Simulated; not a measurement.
In doubt: masses and optical values from hybrid runs of this build are listed as unsure (in some of the runs), which bears on the screening that GW takes from such a start.

ZnHOF (Pnma), computed twice by G0W0.

The structure is orthorhombic, space group Pnma (No. 62). Conventional cell: a = 10.228 Å, b = 3.112 Å, c = 4.716 Å, α = 90.00°, β = 90.00°, γ = 90.00°. Nearest to Zn lie 3 O at 2.03 to 2.09 Å and 3 F at 2.10 to 2.14 Å. Nearest to H lie 1 O at 0.98 Å. Nearest to O lie 1 H at 0.98 Å and 3 Zn at 2.03 to 2.09 Å. Nearest to F lie 1 H at 1.77 Å and 3 Zn at 2.10 to 2.14 Å. Farther neighbours and most contacts between anions are not listed.

```yaml
crystal:
  lattice:
    - [10.22800, 0.00000, 0.00000]
    - [0.00000, 3.11250, 0.00000]
    - [0.00000, 0.00000, 4.71650]
  atoms:
    - { symbol: Zn, position: [0.12822, 0.75000, 0.52491] }
    - { symbol: Zn, position: [0.37178, 0.25000, 0.02491] }
    - { symbol: Zn, position: [0.62822, 0.75000, 0.97509] }
    - { symbol: Zn, position: [0.87178, 0.25000, 0.47509] }
    - { symbol: H, position: [0.91412, 0.75000, 0.90377] }
    - { symbol: H, position: [0.58588, 0.25000, 0.40377] }
    - { symbol: H, position: [0.41412, 0.75000, 0.59623] }
    - { symbol: H, position: [0.08588, 0.25000, 0.09623] }
    - { symbol: O, position: [0.44185, 0.75000, 0.79516] }
    - { symbol: O, position: [0.05815, 0.25000, 0.29516] }
    - { symbol: O, position: [0.94185, 0.75000, 0.70484] }
    - { symbol: O, position: [0.55815, 0.25000, 0.20484] }
    - { symbol: F, position: [0.19357, 0.25000, 0.80195] }
    - { symbol: F, position: [0.30643, 0.75000, 0.30195] }
    - { symbol: F, position: [0.69357, 0.25000, 0.69805] }
    - { symbol: F, position: [0.80643, 0.75000, 0.19805] }
```

Geometry: measured cell, ions relaxed with PBE. The runs that relaxed it are not among those shown.

The first (start HSE06, 2×4×4 mesh, 320 empty bands, screening to 96 eV, PAW set soft_1 files; 1 × NVIDIA H100 80GB HBM3 (shared by 6 runs) with 2 threads of AMD EPYC 7R13 (Zen 3), shared host) gave, on its mesh: starting gap 4.73 eV, G0W0 gap 6.20 eV, RPA ε∞ (mean) 2.38, 75 s.

The second gave: starting gap 2.73 eV, G0W0 gap 5.26 eV, RPA ε∞ (mean) 2.86, 28 s.

What was changed in the input? Choose among start, files, mesh, bands and cutoff, frequency model or another key.

Changed: start from HSE06 to PBE and frequency model from contour deformation to plasmon pole. A jump of this size in the start, with ε∞ moving the other way, marks another functional. Other changes could give like numbers; this is the one that was made.

Limits: not at the basis limit; d shell near the gap, gap tends to lie low; coarse k mesh.

[Paths, hosts, dates, memory and timing lines, banners, echoed tables and standing remarks are left out of the program output.]

[Logs are printed without paths, hosts, clocks, repeated set-up lines and the standing remarks that a program may print on its own settings, such as how far it seeks lower states.]

[Runs of the session that timed out or met a known fault of the program may be left out.]

[Cells called generated may have been cut or substituted from an entry of the Crystallography Open Database or the Materials Project.]

[Hosts, paths, dates, database ids (printed as entryN), source tags and the programs' standing remarks are cut or masked in the printed files.]
